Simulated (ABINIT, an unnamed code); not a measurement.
# BeTe (F-43m): Bethe-Salpeter spectra with ABINIT, part 3 of 3

Aim: the absorption spectrum of BeTe (F-43m) with electron-hole interaction, and what each part of the kernel does.

ABINIT 10.8.3 and the unnamed code; PBE and many-body steps on it, plane waves. Known limits of the many-body steps: not at the basis limit; no spin-orbit coupling; bindings not settled in the k mesh.

So far. Step 10 (Empty states on the mesh, 8×8×8 mesh, 28 bands): On this mesh the gap is 2.062 eV.

## (12) First band above the last

Level of this step: Bethe-Salpeter equation on PBE with a scissors shift, plane waves, norm-conserving pseudopotentials (ABINIT).

run.abi

```
acell 3*1.0 Angstrom
rprim 
  -0.000000000000 2.831458787600 2.831458787600
  2.831458787600 0.000000000000 2.831458787600
  2.831458787600 2.831458787600 0.000000000000
ntypat 2
znucl 4 52
natom 2
typat 1 2
xred 
  0.000000000000 0.000000000000 0.000000000000
  0.750000000000 0.750000000000 0.750000000000
pp_dirpath "pseudos"
pseudos "Be.upf, Te.upf"
ecut 49
ngkpt 6 6 6
nshiftk 1
shiftk 0 0 0
kptopt 1
chksymbreak 0
istwfk *1
occopt 1
irdwfk 1
optdriver 99
bs_calctype 1
mbpt_sciss 0.759 eV
bs_loband 17
nband 16
bs_exchange_term 1
bs_coulomb_term 11
bs_coupling 0
bs_algorithm 1
bs_freq_mesh 0 7 0.05 eV
zcut 0.15 eV
ecuteps 4
ecutwfn 24.5
inclvkb 2
irdscr 1
indata_prefix "in"
outdata_prefix "out"
tmpdata_prefix "tmp"
```

On the command line:

```bash
$ OMP_NUM_THREADS=1 mpirun -n 8 abinit run.abi > log
```

Numbers of over 12 decimals in the logs are rounded to 6 here.

The log of the run:

```text
.Version 10.8.3 of ABINIT. v10.8.2 released Aug 2026.

 Symmetries : space group F-4 3 m (#216); Bravais cF (face-center cubic)
================================================================================
 Values of the parameters that define the memory need of the present run
     intxc =       0    ionmov =       0      iscf =       7    lmnmax =       8
     lnmax =       8     mgfft =      36  mpssoang =       4    mqgrid =    3001
     natom =       2  nloc_mem =       1    nspden =       1   nspinor =       1
    nsppol =       1      nsym =      24    n1xccc =    2501    ntypat =       2
    occopt =       1   xclevel =       2
-    mband =          16        mffmem =           1         mkmem =           2
       mpw =        1807          nfft =       46656          nkpt =          16
================================================================================
  Rough estimation (10% accuracy) of disk space for files :
================================================================================

--------------------------------------------------------------------------------
------------- Echo of variables that govern the present computation ------------
--------------------------------------------------------------------------------
 -outvars: echo values of preprocessed input variables --------
            acell      1.8897261259E+00  1.8897261259E+00  1.8897261259E+00 Bohr

     bs_algorithm           1
     bs_freq_mesh      0.00000000E+00  2.57245255E-01  1.83746611E-03 Hartree
        bs_loband          17
      chksymbreak           0
             ecut      2.45000000E+01 Hartree
          ecuteps      4.00000000E+00 Hartree
          ecutwfn      2.45000000E+01 Hartree
-          fftalg         312
           irdscr           1
[...]
Together with 24 symmetry operations and time-reversal symmetry
 yields   216 points in the full Brillouin Zone.

 vcoul_init : cutoff-mode = AUXILIARY_FUNCTION
 q-points for optical limit:   1
     1)      0.000010    0.000020    0.000030
 setmesh: FFT mesh size selected  =    24x   24x   24
          total number of points  =        13824

 ==== Fundamental parameters for the solution of the Bethe-Salpeter equation: ====
 Algorithm: Direct diagonalization.
 Dimension of the v, W matrices,  npweps  = 113
 Cutoff for the wavefunctions,    npwwfn  = 1807
 Number of k-points in the IBZ,   nkibz   = 16
 Highest empty band included,     nband   = 16
 === Spin UP ===
 Number of resonant transitions          0
 Lowest occupied state                   17
 Highest occupied state                  14
 Lowest unoccupied state                 15
 Highest unoccupied state                16
 Minimum frequency [eV]           Emin    =   0.00
 Maximum frequency [eV]           Emax    =   7.00
 Frequency step [eV]              dE      =   0.05
 Lorentzian broadening [eV]       eta     =   0.15
 RPA L0 with KS energies and KS wavefunctions
 Scissors operator energy [eV] =          0.76
 Local fields effects (v term) included
 Excitonic effects (W term) included
 Full W_GG' included
 W is read from an external SCR file
 Resonant-only calculation (Hermitian case)

 Calculating epsilon_Macro(q-->0,w), along the following directions:
 q = (  0.983328  0.000000  0.000000) [r.l.u.]
 q = (  0.000000  0.983328  0.000000) [r.l.u.]
 q = (  0.000000  0.000000  0.983328) [r.l.u.]
 q = (  0.000000  0.851587  0.851587) [r.l.u.]
 q = (  0.851587  0.000000  0.851587) [r.l.u.]
 q = (  0.851587  0.851587  0.000000) [r.l.u.]
 Number of electrons calculated from density =   27.9509; Expected =   28.0000
 average of density, n =  0.091230
 r_s =    1.3780
 omega_plasma =   29.1357 [eV]

. Writing resonant excitonic Hamiltonian on file out_BSR; file size=   0.00 [Gb].

--- !ERROR
message: |
    Wrong number of transitions: my_hsize= 0

--- !ERROR
message: |
    Wrong number of transitions: my_hsize= 0

--- from the log ---
Wrong number of transitions: my_hsize= 0
```

The run stopped with an error.

The program's words: Wrong number of transitions: my_hsize= 0

The fault put into this input: a window without a filled band.

## (13) The runs together

```tsv
run	mesh	transitions	broadening (eV)	direct gap (eV)	lowest state (eV)	binding (eV)	mesh cell's term (eV)	tallest peak (eV)	height
beyond Tamm-Dancoff	6×6×6	864	0.15	4.403	4.130	0.273	0.261	5.30	25.9
model screening	6×6×6	1944	0.15	4.403	-	-	0.258	5.30	29.9
shifted k mesh (6×6×6)	6×6×6	2592	0.15	4.397	-	-	0.258	5.30	26.9
denser, shifted k mesh (8×8×8)	8×8×8	6144	0.15	4.394	-	-	0.193	5.20	26.7
```

## (14) Summary of results

| Property | Result |
| --- | --- |
| beyond Tamm-Dancoff | lowest state 4.130 eV (not settled in the k mesh) |
| model screening | tallest peak 5.3 eV |
| shifted k mesh (6×6×6) | tallest peak 5.3 eV |
| denser, shifted k mesh (8×8×8) | tallest peak 5.2 eV |

In words: On the 6×6×6 mesh the lowest exciton lies at 4.130 eV, 0.273 eV below the direct gap; one cell of the mesh carries a screened Coulomb term of 0.26 eV, so this binding is not shown settled. The rigid shift leaves the direct gap −0.26 eV from the G0W0 value, so all exciton energies with it are off by about as much; bindings are little touched. Model screening, against «beyond Tamm-Dancoff (6×6×6)»: the tallest peak stays (keys changed: bs_loband, nband, bs_coulomb_term, bs_coupling, bs_algorithm, bs_freq_mesh, irdscr, mdf_epsinf and irdden). Shifted k mesh (6×6×6), against «model screening (6×6×6)»: the tallest peak stays (keys changed: shiftk, kptopt, nband and ecuteps). Denser, shifted k mesh (8×8×8), against «shifted k mesh (6×6×6)»: the tallest peak goes from 5.30 eV to 5.20 eV (keys changed: ngkpt). For «beyond Tamm-Dancoff» the program prints the energy to 0.01 eV alone, so further digits and smaller shifts mean nothing. A rigid shift treats all transitions alike. In the G0W0 table the openings from the upper filled bands to the empty bands at the same k run from +0.96 to +1.04 eV (median +1.02), where the shift is +0.76 eV, so peaks stand off by such differences. Lines within a few meV of each other can be one level split by numerical noise, or distinct levels. Screening is static and electronic alone, and only transitions inside the band window count. The many-body steps are scalar-relativistic: spin-orbit coupling is not in them.

[Paths, hosts, dates, memory and timing lines, banners, echoed tables and standing remarks are left out of the program output.]

[Logs are printed without paths, hosts, clocks, repeated set-up lines and the standing remarks that a program may print on its own settings, such as how far it seeks lower states.]

[Runs of the session that timed out or met a known fault of the program may be left out.]

[Hosts, paths, dates, database ids (printed as entryN), source tags and the programs' standing remarks are cut or masked in the printed files.]

[G0W0 gaps are taken among the corrected bands and points alone; a level outside them can change the order at an edge.]

[Where the unnamed code stands beside ABINIT at settings called matched, ABINIT's density can come from a denser mesh and the files from another edition; pairs whose starting gaps differed by over 0.03 eV were left out, so agreement reads better than it is.]
